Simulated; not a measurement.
**The complex V_Ga-Bi_N in GaN (F-43m) at charge −3**

Aim: the structure, spin and electronic states of V_Ga-Bi_N in GaN (F-43m) with charge −3. The model is a cell of 54 host atoms with 1 site emptied and Bi put on another atom's site.

Calculated with an electronic-structure code; plane-wave PAW DFT, r2SCAN; relaxation and single points of a defect supercell at fixed charge in a uniform background.

## (1) Starting point

The cell holds 53 atoms: 26 Ga, 26 N and 1 Bi. Its edges and angles: a = 9.542 Å, b = 9.542 Å, c = 9.542 Å, α = 60.0°, β = 60.0°, γ = 60.0°. It derives from GaN (space group F-43m). Nearest the centre at fractional (0.375, 0.542, 0.708): Bi30 at 0.97 Å, Ga46 at 2.45 Å, N34 at 2.45 Å, Ga29 at 2.45 Å, Ga25 at 2.45 Å, N18 at 2.45 Å, N35 at 2.45 Å, N28 at 3.33 Å. The cell carries charge −3.

Structure file:

```xyz
53
Lattice="0.0000 6.7473 6.7473 6.7473 0.0000 6.7473 6.7473 6.7473 0.0000" Properties=species:S:1:pos:R:3 pbc="T T T"
Ga    0.0000    0.0000    0.0000
N     1.1245    1.1245    1.1245
Ga    2.2491    2.2491    0.0000
N     3.3736    3.3736    1.1245
Ga    4.4982    4.4982    0.0000
N     5.6227    5.6227    1.1245
Ga    2.2491    0.0000    2.2491
N     3.3736    1.1245    3.3736
Ga    4.4982    2.2491    2.2491
N     5.6227    3.3736    3.3736
Ga    6.7473    4.4982    2.2491
N     7.8718    5.6227    3.3736
Ga    4.4982    0.0000    4.4982
N     5.6227    1.1245    5.6227
Ga    6.7473    2.2491    4.4982
N     7.8718    3.3736    5.6227
Ga    8.9964    4.4982    4.4982
N    10.1209    5.6227    5.6227
Ga    0.0000    2.2491    2.2491
N     1.1245    3.3736    3.3736
Ga    2.2491    4.4982    2.2491
N     3.3736    5.6227    3.3736
Ga    4.4982    6.7473    2.2491
N     5.6227    7.8718    3.3736
Ga    2.2491    2.2491    4.4982
N     3.3736    3.3736    5.6227
Ga    4.4982    4.4982    4.4982
N     5.6227    5.6227    5.6227
Ga    6.7473    6.7473    4.4982
Bi    7.8718    7.8718    5.6227
Ga    4.4982    2.2491    6.7473
N     5.6227    3.3736    7.8718
Ga    6.7473    4.4982    6.7473
N     7.8718    5.6227    7.8718
N    10.1209    7.8718    7.8718
Ga    0.0000    4.4982    4.4982
N     1.1245    5.6227    5.6227
Ga    2.2491    6.7473    4.4982
N     3.3736    7.8718    5.6227
Ga    4.4982    8.9964    4.4982
N     5.6227   10.1209    5.6227
Ga    2.2491    4.4982    6.7473
N     3.3736    5.6227    7.8718
Ga    4.4982    6.7473    6.7473
N     5.6227    7.8718    7.8718
Ga    6.7473    8.9964    6.7473
N     7.8718   10.1209    7.8718
Ga    4.4982    4.4982    8.9964
N     5.6227    5.6227   10.1209
Ga    6.7473    6.7473    8.9964
N     7.8718    7.8718   10.1209
Ga    8.9964    8.9964    8.9964
N    10.1209   10.1209   10.1209
```

Known beforehand: the electronic dielectric constant, 6.00, and the static one, 10.56, computed on the host (DFPT, PBEsol, on the r2SCAN cell), and a cell off the functional's own equilibrium shifts the ionic part.

The cell's shortest repeat is 9.5 Å.

## (2) Geometry, r2SCAN

Random displacements of about 0.05 Å break the site symmetry at the start, so that the relaxation can reach a distorted minimum if there is one. Forces are taken on a 2×2×2 shifted mesh. The cell holds 3 electrons more than the neutral one, with a uniform background that keeps it neutral on the whole.

qm3.relax/input.yaml reads:

```yaml
crystal:
  lattice:
    - [0.0, 6.74729083, 6.74729083]
    - [6.74729083, 0.0, 6.74729083]
    - [6.74729083, 6.74729083, 0.0]
  atoms:
    - { symbol: Ga, position: [0.0, 0.0, 0.0] }
    - { symbol: "N", position: [0.08333333, 0.08333333, 0.08333333] }
    - { symbol: Ga, position: [0.0, 0.0, 0.33333333] }
    - { symbol: "N", position: [0.08333333, 0.08333333, 0.41666667] }
    - { symbol: Ga, position: [0.0, 0.0, 0.66666667] }
    - { symbol: "N", position: [0.08333333, 0.08333333, 0.75] }
    - { symbol: Ga, position: [0.0, 0.33333333, 0.0] }
    - { symbol: "N", position: [0.08333333, 0.41666667, 0.08333333] }
    - { symbol: Ga, position: [0.0, 0.33333333, 0.33333333] }
    - { symbol: "N", position: [0.08333333, 0.41666667, 0.41666667] }
    - { symbol: Ga, position: [0.0, 0.33333333, 0.66666667] }
    - { symbol: "N", position: [0.08333333, 0.41666667, 0.75] }
    - { symbol: Ga, position: [0.0, 0.66666667, 0.0] }
    - { symbol: "N", position: [0.08333333, 0.75, 0.08333333] }
    - { symbol: Ga, position: [0.0, 0.66666667, 0.33333333] }
    - { symbol: "N", position: [0.08333333, 0.75, 0.41666667] }
    - { symbol: Ga, position: [0.0, 0.66666667, 0.66666667] }
    - { symbol: "N", position: [0.08333333, 0.75, 0.75] }
    - { symbol: Ga, position: [0.33333333, 0.0, 0.0] }
    - { symbol: "N", position: [0.41666667, 0.08333333, 0.08333333] }
    - { symbol: Ga, position: [0.33333333, 0.0, 0.33333333] }
    - { symbol: "N", position: [0.41666667, 0.08333333, 0.41666667] }
    - { symbol: Ga, position: [0.33333333, 0.0, 0.66666667] }
    - { symbol: "N", position: [0.41666667, 0.08333333, 0.75] }
    - { symbol: Ga, position: [0.33333333, 0.33333333, 0.0] }
    - { symbol: "N", position: [0.41666667, 0.41666667, 0.08333333] }
    - { symbol: Ga, position: [0.33333333, 0.33333333, 0.33333333] }
    - { symbol: "N", position: [0.41666667, 0.41666667, 0.41666667] }
    - { symbol: Ga, position: [0.33333333, 0.33333333, 0.66666667] }
    - { symbol: Bi, position: [0.41666667, 0.41666667, 0.75] }
    - { symbol: Ga, position: [0.33333333, 0.66666667, 0.0] }
    - { symbol: "N", position: [0.41666667, 0.75, 0.08333333] }
    - { symbol: Ga, position: [0.33333333, 0.66666667, 0.33333333] }
    - { symbol: "N", position: [0.41666667, 0.75, 0.41666667] }
    - { symbol: "N", position: [0.41666667, 0.75, 0.75] }
    - { symbol: Ga, position: [0.66666667, 0.0, 0.0] }
    - { symbol: "N", position: [0.75, 0.08333333, 0.08333333] }
    - { symbol: Ga, position: [0.66666667, 0.0, 0.33333333] }
    - { symbol: "N", position: [0.75, 0.08333333, 0.41666667] }
    - { symbol: Ga, position: [0.66666667, 0.0, 0.66666667] }
    - { symbol: "N", position: [0.75, 0.08333333, 0.75] }
    - { symbol: Ga, position: [0.66666667, 0.33333333, 0.0] }
    - { symbol: "N", position: [0.75, 0.41666667, 0.08333333] }
    - { symbol: Ga, position: [0.66666667, 0.33333333, 0.33333333] }
    - { symbol: "N", position: [0.75, 0.41666667, 0.41666667] }
    - { symbol: Ga, position: [0.66666667, 0.33333333, 0.66666667] }
    - { symbol: "N", position: [0.75, 0.41666667, 0.75] }
    - { symbol: Ga, position: [0.66666667, 0.66666667, 0.0] }
    - { symbol: "N", position: [0.75, 0.75, 0.08333333] }
    - { symbol: Ga, position: [0.66666667, 0.66666667, 0.33333333] }
    - { symbol: "N", position: [0.75, 0.75, 0.41666667] }
    - { symbol: Ga, position: [0.66666667, 0.66666667, 0.66666667] }
    - { symbol: "N", position: [0.75, 0.75, 0.75] }
  host:
    repeats: [3, 3, 3]
    atoms:
      - { symbol: Ga, position: [0.0, 0.0, 0.0] }
      - { symbol: "N", position: [0.25, 0.25, 0.25] }
total_charge: -3
basis:
  ecutwfc: 500
  xc_grid: 2
hamiltonian:
  xc: r2scan
  pseudopotentials: { kind: paw, paw: { folder: soft_1 } }
kpoints:
  mp_grid: { grid: [2, 2, 2], shift: [0.5, 0.5, 0.5] }
scf:
  occupations: { method: fixed }
  max_iter: 80
output:
  forces: true
  charged_corrections:
    epsilon: 6.0
    static_epsilon: 10.56
    defect_position: [0.375, 0.541667, 0.708333]
relax:
  f_tol: 0.02
  max_steps: 80
  random_displacement: { amplitude: 0.05, seed: 603 }
checkpoint:
  write: "../qm3.relax.run"
  compress: false
  write_wavefunctions: true
  write_every: 100000
```

On the command line:

```sh
> dft run input.yaml --threads 4 --pin off --max-ram 15073MiB --backend cpu --events-out ev --progress --plain --runs-dir out
```

Numbers of over 12 decimals in the logs are rounded to 6 here.

The program printed:

```text
[... repeated set-up lines and file paths are left out, and long positions are rounded to six places ...]
Engine: dft, aarch64-unknown-linux-gnu
Pseudopotentials: kind: paw
Pseudopotential: Ga, paw, valence charge 13, recommended cutoff 500 eV (meta_gga), soft_1/Ga.paw
Pseudopotential: N, paw, valence charge 5, recommended cutoff 500 eV (meta_gga), soft_1/N.paw
Pseudopotential: Bi, paw, valence charge 15, recommended cutoff 500 eV (meta_gga), soft_1/Bi.paw
Functional definition: r2SCAN
  parameter k0 = 0.174
  parameter k1 = 0.065
  parameter a1 = 4.9479
  exchange = r2scan_x(k0 = k0, k1 = k1, a1 = a1)
  correlation = r2scan_c
Crystal: 53 atoms, lattice volume = 614.353 Å³
Basis set: ecut = 500 eV, 15593 PW (Γ), exchange–correlation on 144×144×144 points (8 copies of the dense FFT grid, shifted against one another)
Bands: 296, of which v1, the nominal top of the filled ones, is band 243 counted from 1 (242 counted from 0)
Symmetry: 1 space group operations
k-points: 4 of 8 (time reversal used)
Non-local potential: Ga, projectors of the file, l = 0: 2, l = 1: 2, l = 2: 3, l = 3: 1
Non-local potential: N, projectors of the file, l = 0: 2, l = 1: 2, l = 2: 1
Non-local potential: Bi, projectors of the file, l = 0: 2, l = 1: 2, l = 2: 2, l = 3: 1
PAW form: soft (Blöchl's): semilocal exchange-correlation on the pseudo side does not see the compensation charge
PAW frozen core: Ga, regenerated for the run's functional (the file was generated under x = pbe(κ = 0.804, μ = 0.219515), c = pbe(β = 0.066725))
PAW frozen core: N, regenerated for the run's functional (the file was generated under x = pbe(κ = 0.804, μ = 0.219515), c = pbe(β = 0.066725))
PAW frozen core: Bi, regenerated for the run's functional (the file was generated under x = pbe(κ = 0.804, μ = 0.219515), c = pbe(β = 0.066725))
PAW one-centre angular grid: Ga, 590 points (default); XC on 160 Gauss nodes
PAW one-centre angular grid: N, 302 points (default); XC on 160 Gauss nodes
PAW one-centre angular grid: Bi, 590 points (default); XC on 160 Gauss nodes
Initial density: superposition of atomic densities (chi_scale 0.1, normalization cell, long waves kept (reshape's long-wave potential 0.23 eV rms))
Initial wavefunctions: pseudopotential atomic-orbital guess
Functional: x = r2scan, c = r2scan; τ floored in thin density (d = 2e-4 eV/Å³)
SCF iter   1: F=—  HF=-120950.158791 eV  |F-HF|=—  |Δ(HF+E_count)|=         —  Δρ=9.62e-2  dr2=6.12e1  dr2_τ=7.68e0  ethr=3.10e-3  ⟨swp⟩=5.0  Hψ=4106  notcnv=0  defer=195
preconditioner: auto → Resta (q_TF=auto, 2.624 Å⁻¹)  ε∞=4.5  [insulator: Δε(μ)=1.645 eV  Ē_g=17.594 eV  n_scr=168 (ndim 8)  ℏωp=33.0 eV  f_vac=0.000  ε∞_Penn≈4.5]
SCF iter   2: F=—  HF=-120940.642349 eV  |F-HF|=—  |Δ(HF+E_count)|=    9.52e0  Δρ=4.60e-2  dr2=9.40e0  dr2_τ=9.35e-1  ethr=3.10e-3  ⟨swp⟩=3.0  Hψ=2282  notcnv=0  defer=201
SCF iter   3: F=—  HF=-120941.986852 eV  |F-HF|=—  |Δ(HF+E_count)|=    1.34e0  Δρ=1.68e-2  dr2=1.62e0  dr2_τ=1.10e-1  ethr=1.94e-3  ⟨swp⟩=3.0  Hψ=2279  notcnv=0  defer=201
SCF iter   4: F=—  HF=-120942.014811 eV  |F-HF|=—  |Δ(HF+E_count)|=   2.80e-2  Δρ=4.46e-3  dr2=1.29e-1  dr2_τ=1.07e-2  ethr=3.34e-4  ⟨swp⟩=3.0  Hψ=1887  notcnv=0  defer=203
SCF iter   5: F=—  HF=-120941.967486 eV  |F-HF|=—  |Δ(HF+E_count)|=   4.73e-2  Δρ=2.09e-3  dr2=1.85e-2  dr2_τ=8.47e-4  ethr=2.66e-5  ⟨swp⟩=2.0  Hψ=2247  notcnv=0  defer=203
SCF iter   6: F=—  HF=-120941.977666 eV  |F-HF|=—  |Δ(HF+E_count)|=   1.02e-2  Δρ=4.97e-4  dr2=1.72e-3  dr2_τ=6.63e-5  ethr=3.81e-6  ⟨swp⟩=2.0  Hψ=1955  notcnv=0  defer=204
SCF iter   7: F=—  HF=-120941.977889 eV  |F-HF|=—  |Δ(HF+E_count)|=   2.23e-4  Δρ=2.08e-4  dr2=2.47e-4  dr2_τ=2.96e-5  ethr=3.55e-7  ⟨swp⟩=2.0  Hψ=1975  notcnv=0  defer=204
SCF iter   8: F=—  HF=-120941.977799 eV  |F-HF|=—  |Δ(HF+E_count)|=   8.94e-5  Δρ=5.82e-5  dr2=1.46e-5  dr2_τ=1.16e-6  ethr=5.08e-8  ⟨swp⟩=2.0  Hψ=1947  notcnv=0  defer=204
SCF iter   9: F=-120941.977802 eV  HF=-120941.977803 eV  |F-HF|=9.87e-7  |Δ(HF+E_count)|=   4.01e-6  Δρ=2.43e-5  dr2=3.36e-6  dr2_τ=2.60e-7  ethr=2.06e-9  ⟨swp⟩=4.0  Hψ=4016  notcnv=0
SCF 1 converged in 9 iterations: F = -120941.977802 eV  dr2 = 3.36e-6
  greatest PAW one-centre occupation: 0.996 electrons in one spin orbital (limit 2), on the Ga atom at site 28 (counted from 0), in its partial waves of l = 2
relax step   1: F+E_penalty+E_count = -120941.97780233 eV  Δ(F+E_penalty+E_count) = +0.000e0 eV  max|allowed force component| = 1.484e1 eV/Å  Δτ_max = 0.0000 Å  (9 SCF iters, dr2 threshold 1.00e-5 eV, accepted)
[... the SCF cycles and remarks between the steps are left out from here to the last step ...]
relax step   2: F+E_penalty+E_count = -120951.30384571 eV  Δ(F+E_penalty+E_count) = -9.326e0 eV  max|allowed force component| = 6.233e0 eV/Å  Δτ_max = 0.1949 Å  (7 SCF iters, dr2 threshold 1.00e-4 eV, accepted)
relax step   3: F+E_penalty+E_count = -120954.42298878 eV  Δ(F+E_penalty+E_count) = -3.119e0 eV  max|allowed force component| = 3.623e0 eV/Å  Δτ_max = 0.1946 Å  (6 SCF iters, dr2 threshold 1.00e-4 eV, accepted)
relax step   4: F+E_penalty+E_count = -120955.91919993 eV  Δ(F+E_penalty+E_count) = -1.496e0 eV  max|allowed force component| = 1.747e0 eV/Å  Δτ_max = 0.1946 Å  (6 SCF iters, dr2 threshold 1.00e-4 eV, accepted)
relax step   5: F+E_penalty+E_count = -120956.57370187 eV  Δ(F+E_penalty+E_count) = -6.545e-1 eV  max|allowed force component| = 6.371e-1 eV/Å  Δτ_max = 0.1979 Å  (6 SCF iters, dr2 threshold 1.00e-4 eV, accepted)
relax step   6: F+E_penalty+E_count = -120957.00900558 eV  Δ(F+E_penalty+E_count) = -4.353e-1 eV  max|allowed force component| = 5.403e-1 eV/Å  Δτ_max = 0.2000 Å  (6 SCF iters, dr2 threshold 5.40e-5 eV, accepted)
relax step   7: F+E_penalty+E_count = -120957.17974644 eV  Δ(F+E_penalty+E_count) = -1.707e-1 eV  max|allowed force component| = 1.207e-1 eV/Å  Δτ_max = 0.2000 Å  (6 SCF iters, dr2 threshold 3.88e-5 eV, accepted)
relax step   8: F+E_penalty+E_count = -120957.18463371 eV  Δ(F+E_penalty+E_count) = -4.887e-3 eV  max|allowed force component| = 3.595e-2 eV/Å  Δτ_max = 0.0292 Å  (6 SCF iters, dr2 threshold 9.10e-7 eV, accepted)
relax step   9: F+E_penalty+E_count = -120957.18532216 eV  Δ(F+E_penalty+E_count) = -6.884e-4 eV  max|allowed force component| = 2.631e-2 eV/Å  Δτ_max = 0.0072 Å  (6 SCF iters, accepted)
SCF iter   1: F=—  HF=-120957.184944 eV  |F-HF|=—  |Δ(HF+E_count)|=         —  Δρ=1.61e-4  dr2=6.64e-5  dr2_τ=7.12e-4  ethr=3.57e-7  ⟨swp⟩=5.0  Hψ=2754  notcnv=0  defer=204
SCF iter   2: F=—  HF=-120957.185411 eV  |F-HF|=—  |Δ(HF+E_count)|=   4.66e-4  Δρ=9.14e-5  dr2=2.56e-5  dr2_τ=4.75e-7  ethr=1.37e-8  ⟨swp⟩=3.0  Hψ=2272  notcnv=0  defer=190
SCF iter   3: F=—  HF=-120957.185412 eV  |F-HF|=—  |Δ(HF+E_count)|=   1.51e-6  Δρ=2.32e-5  dr2=3.11e-6  dr2_τ=2.49e-7  ethr=5.27e-9  ⟨swp⟩=2.0  Hψ=1967  notcnv=0  defer=190
SCF iter   4: F=—  HF=-120957.185413 eV  |F-HF|=—  |Δ(HF+E_count)|=   4.69e-7  Δρ=8.71e-6  dr2=3.99e-7  dr2_τ=4.96e-8  ethr=6.40e-10  ⟨swp⟩=2.0  Hψ=1967  notcnv=0  defer=190
SCF iter   5: F=-120957.185412 eV  HF=-120957.185413 eV  |F-HF|=5.39e-8  |Δ(HF+E_count)|=   4.12e-8  Δρ=3.96e-6  dr2=9.96e-8  dr2_τ=1.38e-8  ethr=2.06e-11  ⟨swp⟩=4.0  Hψ=4077  notcnv=0
SCF 10 converged in 5 iterations: F = -120957.185412 eV  dr2 = 9.96e-8
relax step  10: F+E_penalty+E_count = -120957.18541250 eV  Δ(F+E_penalty+E_count) = -9.033e-5 eV  max|allowed force component| = 1.396e-2 eV/Å  Δτ_max = 0.0052 Å  (5 SCF iters, accepted)
NSCF: frozen V_eff on 4 k-points
the band table was solved once a step of the walk had ended and its energy, with any forces and stress, was formed, with the checks that follow a solve (4649 applications of the Hamiltonian). They found nothing against the state; [...]
iter 1 solved again at ethr=2.05e-11 eV; its pass at ethr=3.10e-3 eV (dr2=9.95e-8 eV) is discarded
SCF iter   1: F=—  HF=-120957.185413 eV  |F-HF|=—  |Δ(HF+E_count)|=         —  Δρ=3.96e-6  dr2=9.96e-8  dr2_τ=1.38e-8  ethr=2.05e-11  ⟨swp⟩=1.0  Hψ=3296  notcnv=0
SCF iter   2: F=-120957.185413 eV  HF=-120957.185413 eV  |F-HF|=7.71e-9  |Δ(HF+E_count)|=   5.12e-9  Δρ=1.71e-6  dr2=1.53e-8  dr2_τ=2.41e-9  ethr=2.05e-11  ⟨swp⟩=3.5  Hψ=3147  notcnv=0
SCF 11 converged in 2 iterations: F = -120957.185413 eV  dr2 = 1.53e-8
NSCF: frozen V_eff on 4 k-points
the band table was solved once a step of the walk had ended and its energy, with any forces and stress, was formed, with the checks that follow a solve (3531 applications of the Hamiltonian). They found nothing against the state; [...]
SCF converged after 2 iterations
Free energy (F): -120957.185413 eV
Harris-Foulkes:  -120957.185413 eV  (|F-HF|=7.71e-9)
Internal energy: -120957.185413 eV  (E = F + TS)
E sigma→0 (E₀):  -120957.185413 eV
Fermi energy:    11.909766 eV
--- Per-component energies (eV) ---
  E_band       = -367.393782
  E_kinetic    = 6575.073289
  E_local      = -37889.601000  (includes V_loc(G=0)·N_el)
  E_nonlocal   = -970.696206
  E_hartree    = 23792.829308
  E_xc         = -3194.159776
  E_vxc        = -3841.151027  (∫ρ·V_xc dr)
  E_paw        = -66355.670246  (= ΣΔE_a)
  E_vpaw       = -12038.186470  (= ΣTr[D̂ρ^β])
  E_aug_tail   = 0.000712  (compensation charges beyond the density's cutoff)
  E_vtau       = 211.507084  (kinetic-family band-sum trace: ∫τ·v_τ [+ j·A + Jᵃ·Aᵃ] dr)
  E_ewald      = -42898.088472
  E_core_change = -16.873022  (= ΣΔE_core)
  E_smearing   = -0.000000  (= −TS)
  E_closure    = -0.000000  (closes the sum)
  E_deformation_potential = -54.763604  (in the stress; not in F)
  Σ components = -120957.185413   (vs F -120957.185413, Δ=0.00e0)
--- Forces (eV/Å), atoms counted from 1 ---
  atom   1  Ga     0.00036874     0.00022805    -0.00079096
  atom   2  N     -0.00045456     0.00049026    -0.00032308
  [... 9 atoms left out ...]
  atom  12  N     -0.00048193    -0.00051508    -0.00090044
  [... 5 atoms left out ...]
  atom  18  N      0.00065546    -0.00005972    -0.00236601
  [... 6 atoms left out ...]
  atom  25  Ga     0.00244780    -0.00263744     0.00310869
  [... 2 atoms left out ...]
  atom  28  N     -0.00455967    -0.00418036    -0.00066300
  atom  29  Ga     0.00106038    -0.00082377     0.00162078
  atom  30  Bi     0.01179821    -0.00272142    -0.01398285
  [... 2 atoms left out ...]
  atom  33  Ga    -0.00455675    -0.00441652    -0.00495420
  atom  34  N      0.00057082    -0.00055073     0.00036282
  atom  35  N     -0.00139482    -0.00041022    -0.00121703
  [... 10 atoms left out ...]
  atom  46  Ga    -0.00219851     0.00208801    -0.00104078
  [... 7 atoms left out ...]
  max |Σ_I F_I| component: 1.24e-3 eV/Å
--- Charged-cell corrections in eV (Makov–Payne, q = -3.000 e, ε = 10.560) ---
  F (periodic)     = -120957.185413  (uncorrected; the corrections below are reported, never added to it)
  E_corr1          = +2.084814  (monopole, q²α_M/2εL)
  F Makov-Payne    = -120955.100599  (F + E_corr1; no measured alignment; for a localised charge, not one spread in a band: unchecked)
  no potential alignment in this run, which stands beside a crystal: run the host's input off dft write-host-input, and read the two finished runs by dft place-levels (neither reads a slab, a wire or a sheet, whose cell leaves a vacuum)
--- Band table (eV) ---
  k-point 0: bands = ["-11.0119", "-11.0055", "-10.9688", "-10.9207", [... 288 left out ...] "19.2421", "19.2511", "19.3937", "19.7346"]
  k-point 1: bands = ["-11.0119", "-11.0055", "-10.9688", "-10.9207", [... 288 left out ...] "18.9783", "19.1431", "19.1707", "19.4305"]
  [... further k-points left out ...]
--- Relaxed structure (10 steps of the walk, 10 accepted, 0 SCFs on fresh bases) ---
  F+E_penalty+E_count = -120957.18541250 eV   max|allowed force component| = 1.396e-2 eV/Å
  atoms:
    - { symbol: Ga, position: [0.002630, -0.006987, 0.001718] }
    - { symbol: N, position: [0.084589, 0.077413, 0.086014] }
    [... 9 atoms left out ...]
    - { symbol: N, position: [0.078798, 0.410325, 0.753452] }
    [... 5 atoms left out ...]
    - { symbol: N, position: [0.048734, 0.760267, 0.762550] }
    [... 6 atoms left out ...]
    - { symbol: Ga, position: [0.335317, 0.332582, -0.003394] }
    [... 2 atoms left out ...]
    - { symbol: N, position: [0.419353, 0.410337, 0.412913] }
    - { symbol: Ga, position: [0.335915, 0.332080, 0.670022] }
    - { symbol: Bi, position: [0.366473, 0.568142, 0.700214] }
    [... 2 atoms left out ...]
    - { symbol: Ga, position: [0.337470, 0.661514, 0.334484] }
    - { symbol: N, position: [0.428492, 0.760332, 0.382709] }
    - { symbol: N, position: [0.428057, 0.759779, 0.762140] }
    [... 10 atoms left out ...]
    - { symbol: Ga, position: [0.662613, 0.332505, 0.669406] }
    [... 7 atoms left out ...]
```

Elapsed: 7.8 min, on 4 threads of Arm Neoverse V2, shared host; peak memory 5.2 GiB; 31 min of CPU time.

Step by step:

```tsv
step	energy less that of the first step (eV)	largest force component (eV/Å)
1	0.0000	14.8423
2	-9.3260	6.2334
3	-12.4452	3.6233
4	-13.9414	1.7467
5	-14.5959	0.6371
6	-15.0312	0.5403
7	-15.2019	0.1207
8	-15.2068	0.0360
9	-15.2075	0.0263
10	-15.2076	0.0140
```

The atoms that moved most (Å, from the sites as typed, ahead of the random displacement, the mean shift of all atoms taken out):

```tsv
atom	dx	dy	dz	length
Bi30	0.688	-0.681	0.690	1.189
N34	-0.158	-0.156	0.156	0.271
N18	0.156	-0.156	-0.157	0.271
N35	0.150	0.152	0.150	0.260
N8	0.016	0.019	-0.071	0.075
N47	-0.019	0.071	0.017	0.075
N26	0.017	0.071	-0.019	0.075
N45	-0.071	0.019	0.016	0.075
```

The largest force component ends at 0.0140 eV/Å, within the tolerance of 0.02 eV/Å. The energy fell by 15.21 eV, counted from the randomly displaced start.

The atoms nearest to the centre after the run:

```tsv
atom	distance (Å)
Bi30	0.206
Ga29	2.426
Ga46	2.429
Ga25	2.432
N35	2.690
N34	2.695
N18	2.699
Ga50	3.309
Ga33	3.309
Ga52	3.312
Ga17	3.313
Ga31	3.316
Ga13	3.316
```

(Continued in part 2 of 2.)

[Logs are printed without paths, hosts, clocks, repeated set-up lines and the standing remarks that a program may print on its own settings, such as how far it seeks lower states.]

[Hosts, paths, dates, database ids (printed as entryN), source tags and the programs' standing remarks are cut or masked in the printed files.]

[A defect's name tells the site on which it was built; relaxed atoms can leave that site.]

[For some hosts the program warned that the k-mesh of the response run may be too coarse for force constants and the static dielectric constant; such warnings are not shown here.]
